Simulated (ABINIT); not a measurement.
# A GW chain in ABINIT: KCl (Pm-3m), part 3 of 3

How does a plane-wave GW calculation on KCl (Pm-3m) run from the first input to the gap?

ABINIT 10.8.3; LDA and many-body steps on it, plane waves. Known limits of the many-body steps: not at the basis limit; coarse k mesh.

So far. Step 4 (Empty states on the mesh, 4×4×4 mesh, 54 bands): On this mesh the gap is 4.364 eV. Step 5 (Screening, 4×4×4 mesh, 50 bands, screening to 108.8 eV): Local fields lower ε∞ by 15 %. On a Γ-centred mesh this coarse the value itself is usually too large, while a short band sum pulls it down.

### Step 6. Self-energy, 4×4×4 mesh, 50 bands, screening to 108.8 eV

The self-energy is evaluated for the states that the input lists, and the levels follow from it, in one-shot runs by the linearised quasiparticle equation.

This step: G0W0 on LDA, plane waves, norm-conserving pseudopotentials.

Input file run.abi:

```
acell 3*1.0 Angstrom
rprim 
  3.839196000000 0.000000000000 0.000000000000
  0.000000000000 3.839196000000 0.000000000000
  0.000000000000 0.000000000000 3.839196000000
ntypat 2
znucl 19 17
natom 2
typat 1 2
xred 
  0.000000000000 0.000000000000 0.000000000000
  0.500000000000 0.500000000000 0.500000000000
pp_dirpath "pseudos"
pseudos "K.upf, Cl.upf"
ecut 32
ngkpt 4 4 4
nshiftk 1
shiftk 0 0 0
kptopt 1
chksymbreak 0
istwfk *1
occopt 1
irdwfk 1
optdriver 4
nband 50
gwcalctyp 0
ecutsigx 32
symsigma 1
nkptgw 2
kptgw 
  0.5000000000 0.5000000000 0.0000000000
  0.0000000000 0.0000000000 0.0000000000
bdgw 
  6 10
  6 11
ecuteps 4
irdscr 1
ppmodel 1
indata_prefix "in"
outdata_prefix "out"
tmpdata_prefix "tmp"
```

Started as:

```bash
> OMP_NUM_THREADS=1 mpirun -n 4 abinit run.abi > log
```

Numbers of over 12 decimals in the logs are rounded to 6 here.

The log of the run:

```text
.Version 10.8.3 of ABINIT. v10.8.2 released Aug 2026.

 Symmetries : space group Pm -3 m (#221); Bravais cP (primitive cubic)
[... echo of the input left out ...]
== DATASET  1 ==================================================================
-   mpi_nproc: 4, omp_nthreads: 1 (-1 if OMP is not activated)

--- !DatasetInfo
iteration_state: {dtset: 1, }
dimensions: {natom: 2, nkpt: 10, mband: 50, nsppol: 1, nspinor: 1, nspden: 1, mpw: 3362, }
cutoff_energies: {ecut:  32.0, pawecutdg:  -1.0, }
electrons: {nelect:   1.60000000E+01, charge:   0.00000000E+00, occopt:   1.00000000E+00, tsmear:   1.00000000E-02, }

 SIGMA: Calculation of the GW corrections

 Based on a program developped by R.W. Godby, V. Olevano, G. Onida, and L. Reining.
 Incorporated in ABINIT by V. Olevano, G.-M. Rignanese, and M. Torrent.
.Using double precision arithmetic ; gwpc =  8

[... cell and pseudopotentials left out ...]
--------------------------------------------------------------------------------

 ==== K-mesh for the wavefunctions ====
 Number of points in the irreducible wedge :    10
[... list of points left out ...]
 Together with 48 symmetry operations and time-reversal symmetry
 yields    64 points in the full Brillouin Zone.

 ==== Q-mesh for screening function ====
 Number of points in the irreducible wedge :    10
[... list of points left out ...]
 Together with 48 symmetry operations and time-reversal symmetry
 yields    64 points in the full Brillouin Zone.

 vcoul_init : cutoff-mode = AUXILIARY_FUNCTION
 q-points for optical limit:   1
     1)      0.000010    0.000020    0.000030
 setmesh: FFT mesh size selected  =    40x   40x   40
          total number of points  =        64000

 Number of electrons calculated from density =   16.0000; Expected =   16.0000
 average of density, n =  0.041899
 r_s =    1.7861
 omega_plasma =   19.7450 [eV]

 === KS Band Gaps ===
  >>>> For spin  1
   Minimum direct gap =   4.5754 [eV], located at k-point      :   0.0000  0.0000  0.0000
   Fundamental gap    =   4.3641 [eV], Top of valence bands at :   0.5000  0.5000  0.0000
                                       Bottom of conduction at :   0.0000  0.0000  0.0000
 SIGMA fundamental parameters:
 PLASMON POLE MODEL  1
 number of plane-waves for SigmaX                 3287
 number of plane-waves for SigmaC and W            147
 number of plane-waves for wavefunctions          3287
 number of bands                                    50
 number of independent spin polarizations            1
 number of spinorial components                      1
 number of k-points in IBZ                          10
 number of q-points in IBZ                          10
 number of symmetry operations                      48
 number of k-points in BZ                           64
 number of q-points in BZ                           64
 number of frequencies for dSigma/dE                 9
 frequency step for dSigma/dE [eV]                0.25
 number of omega for Sigma on real axis              0
 max omega for Sigma on real axis  [eV]           0.00
 zcut for avoiding poles [eV]                     0.10

 EPSILON^-1 parameters (SCR file):
 dimension of the eps^-1 matrix on file            147
 dimension of the eps^-1 matrix used               147
 number of plane-waves for wavefunctions          3287
 number of bands                                    50
 number of q-points in IBZ                          10
 number of frequencies                               2
 number of real frequencies                          1
 number of imag frequencies                          1

 matrix elements of self-energy operator (all in [eV])

 Perturbative Calculation

--- !SelfEnergy_ee
iteration_state: {dtset: 1, }
kpoint     : [   0.500,    0.500,    0.000, ]
spin       : 1
KS_gap     :    5.807
QP_gap     :    9.130
Delta_QP_KS:    3.323
data: !SigmaeeData |
     Band     E0 <VxcDFT>   SigX SigC(E0)      Z dSigC/dE  Sig(E)    E-E0       E
        6  -0.527 -13.141 -17.932   2.601   0.801  -0.248 -14.895  -1.754  -2.281
        7  -0.527 -13.141 -17.932   2.601   0.801  -0.248 -14.895  -1.754  -2.281
        8   0.708 -14.212 -18.713   2.493   0.803  -0.245 -15.826  -1.613  -0.905
        9   6.515  -8.500  -3.630  -2.893   0.865  -0.156  -6.790   1.710   8.225
       10   7.678  -9.675  -4.394  -2.915   0.861  -0.162  -7.638   2.037   9.715

--- !SelfEnergy_ee
iteration_state: {dtset: 1, }
kpoint     : [   0.000,    0.000,    0.000, ]
spin       : 1
KS_gap     :    4.575
QP_gap     :    7.586
Delta_QP_KS:    3.011
data: !SigmaeeData |
     Band     E0 <VxcDFT>   SigX SigC(E0)      Z dSigC/dE  Sig(E)    E-E0       E
        6   0.497 -14.027 -18.565   2.500   0.804  -0.244 -15.665  -1.638  -1.141
        7   0.497 -14.027 -18.565   2.500   0.804  -0.244 -15.665  -1.638  -1.141
        8   0.497 -14.027 -18.565   2.500   0.804  -0.244 -15.665  -1.638  -1.141
        9   5.072  -8.504  -3.956  -2.955   0.862  -0.160  -7.131   1.373   6.445
       10   6.950  -8.940  -3.847  -2.851   0.864  -0.157  -7.002   1.937   8.888
       11   6.950  -8.940  -3.847  -2.851   0.864  -0.157  -7.002   1.937   8.888

== END DATASET(S) ==============================================================
================================================================================

 -outvars: echo values of variables after computation  --------
           etotal      0.0000000000E+00
            nband          50
             nkpt          10
          spgroup         221
 [... the other variables as echoed above ...]

 Calculation completed.
```

Run time: 4 s. Hardware: 4 MPI ranks of Arm Neoverse V2, shared host; peak memory 0.59 GiB.

This step gave:

```yaml
g0w0_gap_on_the_points_computed: 7.350 eV
starting_gap_on_the_mesh: 4.364 eV
k_of_the_valence_top: 0.5, 0.5, 0
k_of_the_conduction_bottom: 0, 0, 0
z_at_the_valence_top: 0.803
z_at_the_conduction_bottom: 0.862
least_direct_g0w0_gap_on_the_computed_points: 7.586 eV
```

The gap on the mesh goes from 4.36 eV to 7.35 eV, a correction of +2.99 eV.

Limits: finite bands, cutoff and mesh; coarse k mesh. v1 is the top filled band, c1 the lowest empty one. The levels before and after the correction (eV, zero at the valence-band top of each column):

```
           conduction bottom  valence top
Kohn-Sham               4.36         0.00
     G0W0               7.35         0.00
```

```
                       level  energy (eV)
Kohn-Sham  (0.5 0.5 0) v3-v2       -1.235
Kohn-Sham     (0.5 0.5 0) v1        0.000
Kohn-Sham     (0.5 0.5 0) c1        5.807
Kohn-Sham     (0.5 0.5 0) c2        6.971
Kohn-Sham            Γ v3-v1       -0.211
Kohn-Sham               Γ c1        4.364
Kohn-Sham            Γ c2-c3        6.243
     G0W0  (0.5 0.5 0) v3-v2       -1.376
     G0W0     (0.5 0.5 0) v1        0.000
     G0W0     (0.5 0.5 0) c1        9.130
     G0W0     (0.5 0.5 0) c2       10.620
     G0W0            Γ v3-v1       -0.236
     G0W0               Γ c1        7.350
     G0W0            Γ c2-c3        9.793
```

### Step 7. Where the time went

Times are wall times on 4 MPI ranks of Arm Neoverse V2, shared host, good to a factor of about two.

```
                          step   time  share  memory (GiB)
                  ground state  6.9 s   17 %          0.29
bands along the symmetry lines   11 s   27 %          0.28
      empty states on the mesh   12 s   29 %          0.27
                     screening  6.8 s   17 %          0.53
                   self-energy    4 s   10 %          0.59
```

### Step 8. What came out

| Quantity | Value |
| --- | --- |
| LDA gap | 4.36 eV, indirect |
| G0W0 gap on the mesh | 7.35 eV |
| GW settings | 4×4×4 mesh, 50 bands, screening to 108.8 eV, Godby-Needs plasmon pole |
| known limits | not at the basis limit; coarse k mesh |

**Reading.** G0W0 moves the gap on the mesh from 4.36 eV to 7.35 eV (+2.99 eV), with Z of 0.80 and 0.86 at the edges. Local fields lower the RPA ε∞ on this mesh from 2.98 to 2.53; a Γ-centred mesh this coarse tends to raise both, most where the direct gap is narrow, while a short band sum lowers them. Only 2 of the mesh's irreducible points were corrected, so a valley elsewhere could overtake. Bands and cutoff are finite, so the gap is not at the basis limit. The miss can reach some tenths of an eV and take either sign; the mesh is an error of its own. In the G0W0 run levels were corrected at 2 k points alone, so a gap called «on the mesh» is the least over those, and an edge elsewhere would be missed. The 4×4×4 mesh is coarse for this cell, which bears on the long-range parts of exchange and screening.

[Paths, hosts, dates, memory and timing lines, banners, echoed tables and standing remarks are left out of the program output.]

[Logs are printed without paths, hosts, clocks, repeated set-up lines and the standing remarks that a program may print on its own settings, such as how far it seeks lower states.]

[Runs of the session that timed out or met a known fault of the program may be left out.]

[Hosts, paths, dates, database ids (printed as entryN), source tags and the programs' standing remarks are cut or masked in the printed files.]

[G0W0 gaps are taken among the corrected bands and points alone; a level outside them can change the order at an edge.]

[Where the unnamed code stands beside ABINIT at settings called matched, ABINIT's density can come from a denser mesh and the files from another edition; pairs whose starting gaps differed by over 0.03 eV were left out, so agreement reads better than it is.]
